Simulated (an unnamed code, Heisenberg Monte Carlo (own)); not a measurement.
**From J_ij to an ordering temperature, by hand: EuCd2P2**

Given the computed couplings of EuCd2P2, work out by hand what they imply, and check the program's own numbers.

Calculated with the unnamed code; LDA with U = 6 eV on Eu f; plane-wave spin-polarised DFT, collinear, default PAW files, exchange couplings from one run's states.

In doubt: couplings from runs with rigid moments are approximate, which bears on exchange couplings and what follows from them.

### 1. Set-up

It takes space group P-3m1 (No. 164, trigonal). Conventional cell: a = 4.340 Å, b = 4.340 Å, c = 7.133 Å, α = 90.00°, β = 90.00°, γ = 120.00°. Eu has 6 P at 3.06 Å nearest. Nearest to Cd lie 4 P at 2.64 to 2.79 Å. Nearest to P lie 4 Cd at 2.64 to 2.79 Å and 3 Eu at 3.06 Å. Farther neighbours are not listed.

### 2. Given

Contents of input.yaml:

```yaml
crystal:
  lattice:
    - [4.3397285508, 0.0, 0.0]
    - [-2.1698642754, 3.7583151705, 0.0]
    - [0.0, 0.0, 7.13261692]
  atoms:
    - { symbol: Eu, position: [0.0, 0.0, 0.0], spin: 6.9 }
    - { symbol: Cd, position: [0.66666667, 0.33333333, 0.36159118] }
    - { symbol: Cd, position: [0.33333333, 0.66666667, 0.63840882] }
    - { symbol: P, position: [0.66666667, 0.33333333, 0.75297234] }
    - { symbol: P, position: [0.33333333, 0.66666667, 0.24702766] }
magnetization:
  spin_polarized: true
kpoints:
  mp_grid: { grid: [10, 10, 6] }
  band_path:
    path:
      - [0.0, 0.0, 0.0]
      - [0.5, 0.0, 0.0]
      - [0.3333333333, 0.3333333333, 0.0]
      - [0.0, 0.0, 0.0]
      - [0.0, 0.0, 0.5]
      - [0.5, 0.0, 0.5]
      - [0.3333333333, 0.3333333333, 0.5]
    npoints: 11
hamiltonian:
  xc: lda
  hubbard:
    sites: [{ species: Eu, l: f, u_eff: 6.0 }]
    projectors: ortho-atomic
scf:
  occupations: { method: fermi_dirac, width: 0.1 }
  lower_state_search: "off"
output:
  write_bands: true
  eigenstates:
    nscf_kmesh: { grid: [10, 10, 6] }
    top_band: c102
    exchange_couplings: { magnetic: [{ species: Eu }] }
checkpoint:
  read: ground.run
```

Started as:

```console
$ dft run input.yaml --threads 4 --pin off --max-ram 8192MiB --backend cpu --events-out ev --progress --plain --runs-dir out
```

Numbers of over 12 decimals in the logs are rounded to 6 here.

The log of the run:

```text
[...]
k-point 1 ↑: bands = [... 30 lower, 8.8882, 8.9626, 8.9895, 8.9895, 9.9359, 10.4780, 10.4780, 11.0918, ... 7 higher]
  k-point 2 ↑: bands = [... 30 lower, 8.8891, 8.9627, 9.1532, 9.1532, 9.2792, 10.2191, 10.2191, 11.0097, ... 7 higher]
  k-point 71 ↓: bands = [... 30 lower, 12.5461, 12.7145, 14.1266, 14.3213, 14.5739, 14.6471, 15.8105, 16.5144, ... 7 higher]
Occupation matrices written to <dir>
[key lines of the parts left out:]
SCF converged after 3 iterations
Magnetization: 6.9987 μB (36.9994 up, 30.0006 down)
Free energy (F): -26256.140045 eV
Fermi energy:    10.780842 eV
```

Wall time 12 min (4 threads of Arm Neoverse V1, shared host); peak memory 4.6 GiB.

This run about the ferromagnetic state, at constrained moments, gave the couplings below. The convention is E = −Σ J_ij e_i·e_j over ordered pairs of unit vectors, so every pair counts twice and J > 0 favours parallel moments. The Eu atoms that carry the moments see the same couplings, so one of them stands for all; s is +1 for neighbours whose moment is parallel in this state and −1 for opposed ones.

```
distance (Å)  neighbours z   s   J (meV)
        4.34             6  +1     0.382
        7.13             2  +1    0.0299
        7.52             6  +1  -0.00539
        8.35            12  +1    0.0124
        8.68             6  +1     0.012
       10.36             6  +1   0.00185
       10.36             6  +1   -0.0283
```

Shells beyond 10.36 Å are left out: from this cut on the running sum stays, over the next shells, within 2.5 % of the sum out to 11.2 Å, so closeness to the program's value is partly built in; the exercise shows the formula.

### 3. Mean-field temperature

Replace the neighbours of one spin by their thermal mean, ⟨e_j⟩ = s_j m ẑ. Since each pair enters the energy twice, the spin feels E = −h e_z with h = 2 J₀ m and J₀ = Σ z s J. A classical unit vector in this field has m = L(h/k_BT), and the Langevin function starts as L(x) ≈ x/3. A solution with m ≠ 0 first appears where 2 J₀/(3 k_BT) = 1.

| distance (Å) | z × s × J | term (meV) | running J₀ (meV) | 2 J₀/3k_B (K) |
| --- | --- | --- | --- | --- |
| 4.34 | 6 × (+1) × (0.382) | 2.29 | 2.29 | 17.7 |
| 7.13 | 2 × (+1) × (0.0299) | 0.0598 | 2.35 | 18.2 |
| 7.52 | 6 × (+1) × (-0.00539) | -0.0323 | 2.32 | 17.9 |
| 8.35 | 12 × (+1) × (0.0124) | 0.149 | 2.47 | 19.1 |
| 8.68 | 6 × (+1) × (0.012) | 0.0720 | 2.54 | 19.7 |
| 10.36 | 6 × (+1) × (0.00185) | 0.0111 | 2.55 | 19.7 |
| 10.36 | 6 × (+1) × (-0.0283) | -0.170 | 2.38 | 18.4 |

With k_B = 0.08617 meV/K: T = 2 × 2.382 / (3 × 0.08617) = 18.4 K. The program, summing all shells, gives 19.0 K.

### 4. A magnon energy

A small precession e_i ∝ exp(iq·R_i) about the ferromagnet obeys ħω(q) = (2g/μ)[J(0) − J(q)], without damping, with g = 2, μ = 6.996 the moment in Bohr magnetons that a rotation carries, and J(q) = Σ J cos(q·R). At the point K, q = (0.333, 0.333, 0.000) in fractions of the reciprocal vectors:

| distance (Å) | z | Σ cos(q·R) | (z − Σ cos) × J (meV) |
| --- | --- | --- | --- |
| 4.34 | 6 | -3.00 | 3.44 |
| 7.13 | 2 | 2.00 | 0 |
| 7.52 | 6 | 6.00 | -4.3e-9 |
| 8.35 | 12 | -6.00 | 0.223 |
| 8.68 | 6 | -3.00 | 0.108 |
| 10.36 | 6 | 6.00 | 1.5e-9 |
| 10.36 | 6 | 6.00 | -2.2e-8 |

The sum is 3.77 meV, so ħω = 4 × 3.769 / 6.996 = 2.15 meV. The program's branch has 2.21 meV there.

### 5. A check against total energies

The energy of a collinear order is −Σ z s J a spin, with the signs s of that order. Summed by program over every pair out to 11.2 Å, against the free energies of self-consistent runs at a smearing of 0.1 eV (meV a magnetic atom, above «ferro +»; q in fractions of the reciprocal vectors of the smallest cell):

| typed order | from the couplings | self-consistent | largest moment (μB) |
| --- | --- | --- | --- |
| antiferro q=(0,1/2,0) +− | 3.00 | 2.93 | 6.88 |

### 6. What came out

```json
{
  "J₀ from the table": "2.38 meV",
  "mean-field temperature by hand": "18.4 K",
  "mean-field temperature of the program": "19.0 K",
  "magnon at K, by hand and by the program": "2.15 and 2.21 meV"
}
```

**Reading.** The table gives J₀ = 2.38 meV and a mean-field temperature of 18.4 K, 2.9 % from the program's value. Summed by distance, the neighbours at 4.34 Å support the order most, with 2.29 meV. The negative terms, 2 of 7, work against the order and lower J₀ by 0.202 meV together. The couplings miss the energies of the other orders by up to 2 %; leaving out the last 1 Å of pairs moves the sums by up to 0.211 meV. Fluctuations lower the estimate: 11.2 K by Tyablikov, 11.3 K by Monte Carlo (own code), smoothed heat-capacity peak and 9.50 K by its susceptibility peak, against 19.0 K in mean field. The measured 11.5 K (Neel temperature; “Optical properties and carrier localization in the layered phosphide EuCd2P2” (2022, arxiv:2209.10606)) is not set against the computed temperatures: the state computed is of another kind than the measured one, or its couplings lead away from it.

What this leaves open: In sibling runs with other settings (the kind of rotation, doping and strain; 1 of 6 at rigid moments) the mean-field temperature, where this order stays the lowest by its couplings, runs from 14.1 to 25.8 K; it is not, or not firmly, in 3 (-0.4 electrons a cell, +0.4 electrons a cell and -0.2 electrons a cell). This exercise is set only for crystals whose listed pairs give the program's mean-field value within 4 %, so that agreement is no test of the method. Temperatures are for classical spins of fixed length. Couplings of f moments are uncertain: rigid ones can be several times the constrained ones, and both can miss. The cell is a computed entry of a database, at its computed volume; whether it is the phase that this substance takes at low temperature was not checked, so the results belong to this structure alone. The program's own search for lower states was off in the run that this rests on. The 4f shell is half filled, so it carries no orbital moment to first order.

[Logs and program files are shortened in this print: banners, set-up blocks, solver, clock and traceback lines can be left out without a mark of their own.]

[Logs are printed without paths, hosts, clocks, repeated set-up lines and the standing remarks that a program may print on its own settings, such as how far it seeks lower states.]

[Hosts, paths, dates, database ids (printed as entryN), source tags and the programs' standing remarks are cut or masked in the printed files.]

[Where a cell is said to come from a database of computed structures, the database is the Materials Project.]
